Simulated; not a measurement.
# Angle-resolved view of the (100) face of fcc Pd (8-atom slab), part 2 of 3

How far below the vacuum do the levels of the (100) face of fcc Pd (8-atom slab) lie, and where along the normal do they sit? Spin–orbit coupling is left out of the bands unless a step names it.

From the literature, measured:
- Relaxation, change of first interlayer spacing d12 relative to bulk spacing, clean surface: 0.2 % (LEED I/V analysis; single crystal, flashed to 950 K and rapidly cooled in UHV; 150 K; Rapidly cleaned surface; best-fit LEED value described as negligible, no error bar given; measurement temperature not stated in this passage). “Effect of hydrogen on the atomic structure of Pd(001)”, 2004, arxiv:cond-mat/0411685.
- Core-level shift, Pd 3d5/2 surface component relative to bulk, towards lower binding energy: -0.4 eV (synchrotron XPS, photon energy 500 eV; clean sputtered and annealed Pd(100); from a two-component fit of overlapping peaks; overall resolution about 0.2 eV). “The pseudomorphic to bulk fcc phase transition of thin Ni films on Pd(100)”, 2004, arxiv:cond-mat/0401221.

DFT, PBEsol, plane-wave PAW, default files, scalar-relativistic.

So far, work function, upper face (eV): step 2 (relaxing the atoms) 5.21.

## Step 3: Layer-resolved bands, DOS and potential

This is the main run. States are solved along the surface zone's path and weighed by where they lie along the normal, since photoemission sees the top layers.

input.yaml reads:

```yaml
crystal:
  lattice:
    - [2.7527666992, 0.0, 0.0]
    - [-2.7527666992, 2.7527666992, 0.0]
    - [0.0, 0.0, 26.6255]
  atoms:
    - { symbol: Pd, position: [1.0, 1.0, 0.7520937238] }
    - { symbol: Pd, position: [1.0, 0.5, 0.6809257379] }
    - { symbol: Pd, position: [1.0, 1.0, 0.6088609997] }
    - { symbol: Pd, position: [1.0, 0.5, 0.536553304] }
    - { symbol: Pd, position: [1.0, 1.0, 0.463446696] }
    - { symbol: Pd, position: [1.0, 0.5, 0.3911390003] }
    - { symbol: Pd, position: [1.0, 1.0, 0.3190742621] }
    - { symbol: Pd, position: [1.0, 0.5, 0.2479062762] }
kpoints:
  mp_grid: { grid: [18, 18, 1] }
scf:
  occupations: { method: fermi_dirac, width: 0.05 }
  n_extra_bands: 8
hamiltonian:
  xc: pbesol
  pseudopotentials: { kind: paw }
output:
  forces: true
  write_potential: true
  volumetric_format: []
  efg: { contact_densities: true }
  dos:
    projected: true
    de: 0.05
    e_range: [-30, 12]
    method: { smearing: { sigma: 0.15, scheme: gaussian } }
  eigenstates:
    kpoints:
      - [0.5, 0.0, 0.0]
      - [0.45833333, 0.0, 0.0]
      - [0.41666667, 0.0, 0.0]
      - [0.375, 0.0, 0.0]
      - [0.33333333, 0.0, 0.0]
      - [0.29166667, 0.0, 0.0]
      # [... 29 more points ...]
      - [0.05555556, 0.05555556, 0.0]
      - [0.02777778, 0.02777778, 0.0]
    e_range: [-8.0, 4.0]
    unfold:
      supercell_matrix: [[1, 0, 0], [0, 1, 0], [0, 0, 1]]
      layers:
        axis: 3
        edges: [0.097674, 0.355107, 0.392799, 0.607201, 0.644893, 0.902325]
```

Command:

```bash
$ dft run input.yaml --threads 4 --pin off --max-ram 12288MiB --backend cpu --events-out ev --progress --plain --runs-dir out
```

Numbers of over 12 decimals in the logs are rounded to 6 here.

The program printed:

```text
[...]
Pd: output.efg is read without spin–orbit coupling, which moves field gradients at and beside such atoms by some per cent and up to a factor of two; PAW files take it under magnetization.noncollinear and magnetization.spin_orbit
[...]
Crystal: 8 atoms, lattice volume = 201.761 Å³
Basis set: ecut = 420 eV, 4021 PW (Γ), exchange–correlation on 40×54×360 points (8 copies of the dense FFT grid, shifted against one another)
Bands: 80, of which v1, the nominal top of the filled ones, is band 72 counted from 1 (71 counted from 0)
Symmetry: 16 space group operations
[...]
k-points: 55 of 324
[...]
SCF iter   1: F=—  HF=-55251.540390 eV  |F-HF|=—  |Δ(HF+E_count)|=         —  Δρ=1.96e-2  dr2=1.05e1  ethr=1.77e-3  ⟨swp⟩=6.3  Hψ=16307  notcnv=0  defer=7
[...]
SCF iter  11: F=-55251.415012 eV  HF=-55251.415012 eV  |F-HF|=6.31e-8  |Δ(HF+E_count)|=   6.90e-8  Δρ=3.72e-6  dr2=8.31e-8  ethr=6.94e-11  ⟨swp⟩=13.9  Hψ=33442  notcnv=0
SCF 1 converged in 11 iterations: F = -55251.415012 eV  dr2 = 8.31e-8
[...]
NSCF: frozen V_eff on 37 k-points
[...]
SCF converged after 11 iterations
Free energy (F): -55251.415012 eV
[...]
Internal energy: -55251.262972 eV  (E = F + TS)
E sigma→0 (E₀):  -55251.338992 eV
Entropy (-TS):   -0.152040 eV (-19.005 meV/atom)
Fermi energy:    9.348193 eV
[...]
--- Forces (eV/Å), atoms counted from 1 ---
  atom   1  Pd    -0.00000000     0.00000000    -0.00002898
  atom   2  Pd     0.00000000     0.00000000    -0.00751030
  atom   3  Pd     0.00000000     0.00000000    -0.00148174
  atom   4  Pd     0.00000000     0.00000000    -0.10371635
  atom   5  Pd     0.00000000     0.00000000     0.10371635
  atom   6  Pd     0.00000000     0.00000000     0.00148174
  atom   7  Pd     0.00000000     0.00000000     0.00751030
  atom   8  Pd    -0.00000000     0.00000000     0.00002898
  max |Σ_I F_I| component: 2.17e-18 eV/Å
--- PAW observables at the nuclei: V_zz in 10²¹ V/m², potentials from the cell's mean, atoms counted from 1 ---
  atom   1  Pd V_zz =    -2.373366   η = 0.0000   by run symmetry: allowed
            electrostatic potential = -7244.920384 V   contact ρ = 864339.503495 e/Å³
  atom   2  Pd V_zz =    +1.346853   η = 0.0000   by run symmetry: allowed
            electrostatic potential = -7244.465733 V   contact ρ = 864349.169804 e/Å³
  atom   3  Pd V_zz =    +0.055882   η = 0.0000   by run symmetry: allowed
            electrostatic potential = -7244.455397 V   contact ρ = 864350.273364 e/Å³
  atom   4  Pd V_zz =    +0.081298   η = 0.0000   by run symmetry: allowed
            electrostatic potential = -7244.496512 V   contact ρ = 864349.153649 e/Å³
  atom   5  Pd V_zz =    +0.081298   η = 0.0000   by run symmetry: allowed
            electrostatic potential = -7244.496512 V   contact ρ = 864349.153649 e/Å³
  atom   6  Pd V_zz =    +0.055882   η = 0.0000   by run symmetry: allowed
            electrostatic potential = -7244.455397 V   contact ρ = 864350.273364 e/Å³
  atom   7  Pd V_zz =    +1.346853   η = 0.0000   by run symmetry: allowed
            electrostatic potential = -7244.465733 V   contact ρ = 864349.169804 e/Å³
  atom   8  Pd V_zz =    -2.373366   η = 0.0000   by run symmetry: allowed
            electrostatic potential = -7244.920384 V   contact ρ = 864339.503495 e/Å³
--- Band table (eV; the first three rows and the last of 55) ---
  k-point 0: bands = [... 68 lower, 8.8634, 8.9039, 9.0353, 9.1367, 9.3136, 9.3273, 9.3273, 9.3420, ... 4 higher]
  k-point 1: bands = [... 68 lower, 8.7327, 9.0083, 9.0354, 9.0501, 9.2761, 9.2950, 9.3422, 9.3998, ... 4 higher]
  k-point 2: bands = [... 68 lower, 8.6843, 8.6917, 8.9414, 8.9908, 9.0589, 9.1968, 9.2858, 9.4717, ... 4 higher]
  k-point 54: bands = [... 68 lower, 9.6303, 9.6303, 9.9579, 9.9579, 12.9953, 12.9953, 14.1126, 14.1126, ... 4 higher]
```

Run time: 30 s. Hardware: 4 threads of Intel Xeon Platinum 8488C (Sapphire Rapids), shared host; peak memory 1.2 GiB.

This step gave:

```
free energy                                    : -55251.4150 eV
energy at zero smearing                        : -55251.3390 eV
smearing term TS                               : 0.1520 eV
Fermi energy                                   : 9.348 eV
zero of energy                                 : Fermi level
share of occupied states in no projected shell : 0.0643 of the occupied states in the window
DOS at the Fermi level                         : 18.20 states/eV/cell
work function, upper face                      : 5.224 eV
work function, lower face                      : 5.224 eV
```

A(k,E), total over k along the path and E. Zero: Fermi level.

Ten even steps from '0' (0.0 eV⁻¹) to '9' (19.2 eV⁻¹), each cell a mean:
```
000000000000121000000000000002
000000000000112000001000000001
000000000000100100000000000001
210010000000100000001100000000
852222244334111122331223443231
475212455335455544445335553355
436324434443323345223344344433
234754567632332246322446676323
112565443443223342444344434432
011144222245443511235542233444
111136533797555432354575247975
012431233235886422014522332358
123453211222213444434331112221
124673111111222334334421111112
334433322322112365554333223221
454112433332112324443233333221
530010133122322000000112331223
000001011010000000000011110100
000000000100000000000000001000
000000011000000000000000110000
000000010000000000000000100000
000000000000000000000000000000
```
Columns: k along the path (Å⁻¹) from 0 to 6.45 (not evenly spaced); rows upwards: E (eV) from -7.7 to 2.13.

A(k,E), top over k along the path and E. Zero: Fermi level.

Values in eV⁻¹, 12 rows by 16 columns, each cell a mean:
```
0.04 0.19 0.30 0.27 0.21 0.17 0.55 1.07 0.38 0.26 0.30 0.24 0.28 0.21 0.17 0.55
0.50 0.33 0.33 0.26 0.33 0.32 0.56 0.32 0.49 0.26 0.22 0.33 0.25 0.33 0.32 0.56
2.65 1.26 1.06 1.88 2.31 1.64 1.92 1.30 1.16 1.34 1.35 1.25 1.95 2.31 1.64 1.92
2.50 2.98 1.84 2.51 2.29 2.18 1.74 1.96 2.02 2.48 1.73 2.22 2.41 2.29 2.18 1.74
0.88 2.01 2.78 2.42 2.44 2.29 1.50 1.49 2.30 2.22 2.31 2.07 2.44 2.44 2.29 1.50
0.52 0.82 2.37 1.97 1.61 3.18 3.04 2.57 1.63 0.98 1.73 2.74 2.03 1.61 3.18 3.04
0.63 1.71 1.62 1.02 1.18 1.19 1.92 2.28 2.00 1.55 1.69 1.83 1.07 1.18 1.19 1.92
1.95 2.30 2.41 1.21 0.80 1.33 0.89 0.98 2.04 2.06 2.08 1.84 1.23 0.80 1.33 0.89
1.93 1.08 0.60 1.59 1.86 1.08 1.13 1.16 0.82 1.27 1.04 0.87 1.53 1.86 1.08 1.13
0.26 0.04 0.21 0.54 0.57 0.45 0.22 0.16 0.03 0.04 0.04 0.20 0.55 0.57 0.45 0.22
0.02 0.02 0.02 0.31 0.39 0.07 0.02 0.02 0.01 0.02 0.01 0.02 0.32 0.39 0.07 0.02
0.01 0.01 0.01 0.07 0.11 0.01 0.01 0.01 0.01 0.01 0.01 0.01 0.06 0.11 0.01 0.01
```
Columns: k along the path (Å⁻¹) from 0 to 6.45 (not evenly spaced); rows upwards: E (eV) from -7.7 to 2.13.

A(k,E), middle over k along the path and E. Zero: Fermi level.

Ten even steps from '0' (0.0 eV⁻¹) to '9' (8.2 eV⁻¹), each cell a mean:
```
000000000000120000000000000001
000000000000112000000000000001
000000000000100100000000000001
000000000000100000001000000000
852111233223111122331122332231
365111343234344533434213432343
225223333332222134112333333222
233533455522221133211335555222
102464443323113232322233433231
011123222233332411244332222333
101125523696334431354465237953
011321233235996321014522332369
113453111222223333223331112222
013562111111112334323311111111
233533211111111354443321111111
445213412431112435653233124311
631010243123332000000112431233
000001011010000000000010110100
000000000100000000000000001000
000000100000000000000000000000
000000011000000000000000110000
000000000000000000000000000000
```
Columns: k along the path (Å⁻¹) from 0 to 6.45 (not evenly spaced); rows upwards: E (eV) from -7.7 to 2.13.

Peaks of A(k,E) at the labelled points: for each region the eleven nearest the zero at most, each over 6 % of that point's highest, and the highest may be left out; weight and spread sum the levels within three half widths or 0.3 eV, so near peaks share levels. Peaks of the spectral function, the first 40 of 156 rows:

| point | weight on | E (eV) | A (1/eV) | weight near the peak | rms spread of levels (eV) |
| --- | --- | --- | --- | --- | --- |
| (½,0) | total | -3.6 | 12.93 | 2 | 0 |
| (½,0) | total | -2.72 | 12.58 | 2 | 0 |
| (½,0) | total | -1.78 | 12.64 | 2 | 0 |
| (½,0) | total | -1.16 | 13.4 | 2 | 0 |
| (½,0) | total | -0.76 | 22.86 | 4 | 0.019 |
| (½,0) | total | -0.34 | 14.13 | 4 | 0.114 |
| (½,0) | total | -0.1 | 16.09 | 6 | 0.145 |
| (½,0) | total | 0.02 | 16.48 | 10 | 0.156 |
| (½,0) | total | 0.26 | 35.42 | 8 | 0.107 |
| (½,0) | total | 0.6 | 13.35 | 2 | 0 |
| (½,0) | top | -3.6 | 3.323 | 0.512 | 0 |
| (½,0) | top | -2.72 | 2.934 | 0.466 | 0 |
| (½,0) | top | -1.78 | 3.705 | 0.589 | 0 |
| (½,0) | top | -1.16 | 1.942 | 0.273 | 0 |
| (½,0) | top | -0.76 | 7.437 | 1.31 | 0.019 |
| (½,0) | top | -0.34 | 4.893 | 1.111 | 0.109 |
| (½,0) | top | -0.1 | 3.245 | 1.508 | 0.152 |
| (½,0) | top | 0.02 | 3.289 | 1.786 | 0.158 |
| (½,0) | top | 0.26 | 6.666 | 1.397 | 0.112 |
| (½,0) | top | 0.6 | 6.334 | 1 | 0 |
| (½,0) | middle | -4.14 | 2.211 | 0.966 | 0.064 |
| (½,0) | middle | -3.6 | 4.994 | 0.777 | 0 |
| (½,0) | middle | -2.72 | 4.343 | 0.69 | 0 |
| (½,0) | middle | -1.78 | 4.403 | 0.695 | 0 |
| (½,0) | middle | -1.16 | 6.896 | 1.053 | 0 |
| (½,0) | middle | -0.76 | 5.744 | 0.993 | 0.019 |
| (½,0) | middle | -0.34 | 3.089 | 1.277 | 0.106 |
| (½,0) | middle | -0.1 | 6.947 | 2.189 | 0.125 |
| (½,0) | middle | 0.02 | 7.35 | 4.639 | 0.158 |
| (½,0) | middle | 0.28 | 16.3 | 3.756 | 0.11 |
| Γ | total | -1.38 | 15.58 | 5 | 0.087 |
| Γ | total | -1.24 | 16.57 | 7 | 0.118 |
| Γ | total | -1.08 | 17.21 | 7 | 0.136 |
| Γ | total | -0.92 | 9.161 | 5 | 0.161 |
| Γ | total | -0.7 | 8.488 | 5 | 0.182 |
| Γ | total | -0.48 | 18.64 | 6 | 0.152 |
| Γ | total | -0.32 | 10.49 | 8 | 0.195 |
| Γ | total | -0.22 | 10.32 | 9 | 0.2 |
| Γ | total | -0.02 | 26.03 | 8 | 0.175 |
| Γ | total | 0.22 | 13.87 | 6 | 0.118 |

The DOS has structure finer than the step of the table below, so its rows give means over 0.25 eV, whole bins alone (the curve runs from -8.97 to 1.93 eV). Peaks (eV: height): total -4.475: 15.3, -2.575: 21.7, -0.075: 20.4; Pd 4d -4.475: 14.3, -2.575: 20.7, -0.075: 19.6; Pd 5p* -4.975: 1.17, -1.375: 0.975, 0.525: 1.61, 1.325: 1.94; Pd 5s -4.875: 0.0759.

* holds the states left over by the projection beside any projected weight of its own. Table of DOS by E, zero at the Fermi level; means over each step; values in states/eV/cell:

| E (eV) | total | Pd 4d | Pd 5p* | Pd 5s |
| --- | --- | --- | --- | --- |
| -7.75 | 0 | 0 | 0 | 0 |
| -7.50 | 0.00141 | 0 | 0.00140 | 0 |
| -7.25 | 0.0708 | 4.1e-4 | 0.0704 | 7.6e-7 |
| -7.00 | 0.231 | 0.00275 | 0.228 | 3.4e-6 |
| -6.75 | 0.356 | 0.0111 | 0.345 | 1.5e-5 |
| -6.50 | 0.563 | 0.0318 | 0.531 | 6.0e-5 |
| -6.25 | 0.600 | 0.0592 | 0.541 | 1.8e-4 |
| -6.00 | 0.778 | 0.119 | 0.658 | 4.7e-4 |
| -5.75 | 1.06 | 0.259 | 0.799 | 0.00144 |
| -5.50 | 2.10 | 1.15 | 0.942 | 0.0104 |
| -5.25 | 6.05 | 4.94 | 1.07 | 0.0467 |
| -5.00 | 10.8 | 9.58 | 1.15 | 0.0706 |
| -4.75 | 14.2 | 13.2 | 1.02 | 0.0719 |
| -4.50 | 15.1 | 14.2 | 0.883 | 0.0625 |
| -4.25 | 14.0 | 13.3 | 0.667 | 0.0398 |
| -4.00 | 12.6 | 12.1 | 0.503 | 0.0269 |
| -3.75 | 12.3 | 11.8 | 0.419 | 0.0139 |
| -3.50 | 13.6 | 13.1 | 0.473 | 0.00774 |
| -3.25 | 12.4 | 11.8 | 0.592 | 0.00641 |
| -3.00 | 13.8 | 13.2 | 0.614 | 0.00639 |
| -2.75 | 19.2 | 18.4 | 0.790 | 0.00758 |
| -2.50 | 19.7 | 18.7 | 0.927 | 0.00782 |
| -2.25 | 14.6 | 13.9 | 0.762 | 0.00435 |
| -2.00 | 14.3 | 13.6 | 0.699 | 0.00392 |
| -1.75 | 14.8 | 14.2 | 0.670 | 0.00477 |
| -1.50 | 15.6 | 14.8 | 0.861 | 0.00674 |
| -1.25 | 16.1 | 15.2 | 0.882 | 0.00635 |
| -1.00 | 15.1 | 14.4 | 0.740 | 0.00520 |
| -0.75 | 15.4 | 14.6 | 0.782 | 0.00520 |
| -0.50 | 15.6 | 14.7 | 0.884 | 0.00544 |
| -0.25 | 18.5 | 17.5 | 1.01 | 0.00585 |
| 0.00 | 17.6 | 16.7 | 0.899 | 0.00398 |
| 0.25 | 7.66 | 6.58 | 1.08 | 0.00409 |
| 0.50 | 3.20 | 1.76 | 1.44 | 0.00465 |
| 0.75 | 1.75 | 0.585 | 1.16 | 0.00240 |
| 1.00 | 1.88 | 0.492 | 1.39 | 0.00246 |
| 1.25 | 2.22 | 0.510 | 1.70 | 0.00271 |
| 1.50 | 2.20 | 0.443 | 1.75 | 0.00235 |
| 1.75 | 2.01 | 0.318 | 1.69 | 0.00140 |

This run's widths, added to any smearing of the DOS itself: Gaussian 0.45 eV, Lorentzian 0.2 eV. The intensity by binding energy, zero at the Fermi level; values in % of the maximum within 13 eV:

| binding energy (eV) | 21.2 eV | 100 eV | 1486.7 eV | 2150 eV | 8047.8 eV |
| --- | --- | --- | --- | --- | --- |
| -1.0 | 2.88 | 2.73 | 2.75 | 2.73 | 2.70 |
| -0.5 | 8.02 | 7.47 | 7.77 | 7.73 | 7.65 |
| 0.0 | 54.2 | 49.9 | 53.1 | 52.9 | 52.4 |
| 0.5 | 96.2 | 94.2 | 89.2 | 88.1 | 86.1 |
| 1.0 | 99.3 | 99.6 | 90.5 | 89.2 | 86.7 |
| 1.5 | 97.4 | 96.9 | 90.1 | 89.1 | 87.1 |
| 2.0 | 95.6 | 95.5 | 88.1 | 86.9 | 84.9 |
| 2.5 | 99.8 | 91.0 | 99.0 | 98.8 | 98.5 |
| 3.0 | 81.4 | 71.3 | 83.5 | 83.8 | 84.2 |
| 3.5 | 74.8 | 66.9 | 74.8 | 74.8 | 74.6 |
| 4.0 | 72.2 | 62.6 | 73.2 | 73.3 | 73.4 |
| 4.5 | 66.3 | 50.5 | 73.3 | 74.3 | 76.4 |
| 5.0 | 40.2 | 26.4 | 48.9 | 50.2 | 53.2 |
| 5.5 | 11.9 | 7.95 | 14.8 | 15.3 | 16.7 |
| 6.0 | 3.40 | 2.68 | 3.90 | 4.01 | 4.62 |
| 6.5 | 1.74 | 1.48 | 1.92 | 1.98 | 2.37 |
| 7.0 | 1.08 | 0.936 | 1.17 | 1.20 | 1.39 |
| 7.5 | 0.765 | 0.651 | 0.808 | 0.817 | 0.865 |
| 8.0 | 0.590 | 0.504 | 0.617 | 0.621 | 0.639 |
| 8.5 | 0.475 | 0.409 | 0.493 | 0.495 | 0.506 |

Maxima picked by a test of local sharpness, so broad peaks and shoulders can be missing; peaks within 0.45 eV of a curve's cut are left out. Valence peaks, by row:

| photon energy (eV) | binding energy (eV) | height (% of the maximum within 13 eV) | main shell | its share (%) |
| --- | --- | --- | --- | --- |
| 21.2 | 3.55 | 74.9 | Pd 4d | 99.92 |
| 21.2 | 2.55 | 100 | Pd 4d | 99.9 |
| 21.2 | 0.9 | 99.44 | Pd 4d | 99.91 |
| 100 | 3.55 | 67.13 | Pd 4d | 99.74 |
| 100 | 0.9 | 100 | Pd 4d | 99.77 |
| 1487 | 4.3 | 75.07 | Pd 4d | 99.75 |
| 1487 | 2.6 | 100 | Pd 4d | 99.82 |
| 1487 | 1.25 | 91.12 | Pd 4d | 99.8 |
| 2150 | 4.35 | 75.62 | Pd 4d | 99.64 |
| 2150 | 2.6 | 100 | Pd 4d | 99.76 |
| 2150 | 1.25 | 89.97 | Pd 4d | 99.73 |
| 8048 | 4.4 | 77.09 | Pd 4d | 98.49 |
| 8048 | 2.6 | 100 | Pd 4d | 99.11 |
| 8048 | 1.3 | 87.96 | Pd 4d | 98.98 |

From the Fermi level. Table of planar mean, electrostatic potential by z:

z (Å), planar mean, electrostatic potential (eV) and a bar from the least value:
```
      0.0        5.2 ##############################
      0.5        5.2 ##############################
      1.0        5.2 ##############################
      1.5        5.2 ##############################
      2.0        5.2 ##############################
      2.5        5.2 ##############################
      3.0        5.2 ##############################
      3.5        5.2 ##############################
      4.0        5.2 ##############################
      4.5        5.1 ##############################
      5.0        4.6 #############################
      5.5        2.8 ##########################
      6.0       -5.5 ##############
      6.5      -14.9 #
      7.0      -10.3 #######
      7.5       -1.9 ####################
      8.0       -8.5 ##########
      8.5      -15.3 
      9.0       -8.4 ##########
      9.5       -1.8 ####################
     10.0      -10.3 #######
     10.5      -15.2 
     11.0       -6.7 #############
     11.5       -2.4 ###################
     12.0      -11.7 #####
     12.5      -14.4 #
     13.0       -5.0 ###############
     13.5       -2.9 ##################
     14.0      -12.6 ####
     14.5      -13.8 ##
     15.0       -4.2 ################
     15.5       -4.2 ################
     16.0      -13.8 ##
     16.5      -12.6 ####
     17.0       -2.9 ##################
     17.5       -5.8 ##############
     18.0      -14.7 #
     18.5      -11.1 ######
     19.0       -2.2 ###################
     19.5       -7.7 ###########
     20.0      -15.2 
     20.5       -8.4 ##########
     21.0        1.7 #########################
     21.5        4.4 #############################
     22.0        5.0 ##############################
     22.5        5.2 ##############################
     23.0        5.2 ##############################
     23.5        5.2 ##############################
     24.0        5.2 ##############################
     24.5        5.2 ##############################
     25.0        5.2 ##############################
     25.5        5.2 ##############################
     26.0        5.2 ##############################
```

[end of part 2 of 3]

[Logs are printed without paths, hosts, clocks, repeated set-up lines and the standing remarks that a program may print on its own settings, such as how far it seeks lower states.]

[Hosts, paths, dates, database ids (printed as entryN), source tags and the programs' standing remarks are cut or masked in the printed files.]

[Maps of the electrostatic potential energy from the program leave out the sawtooth potential of an applied field or a dipole correction, so their vacuum need not be flat; work functions include it.]
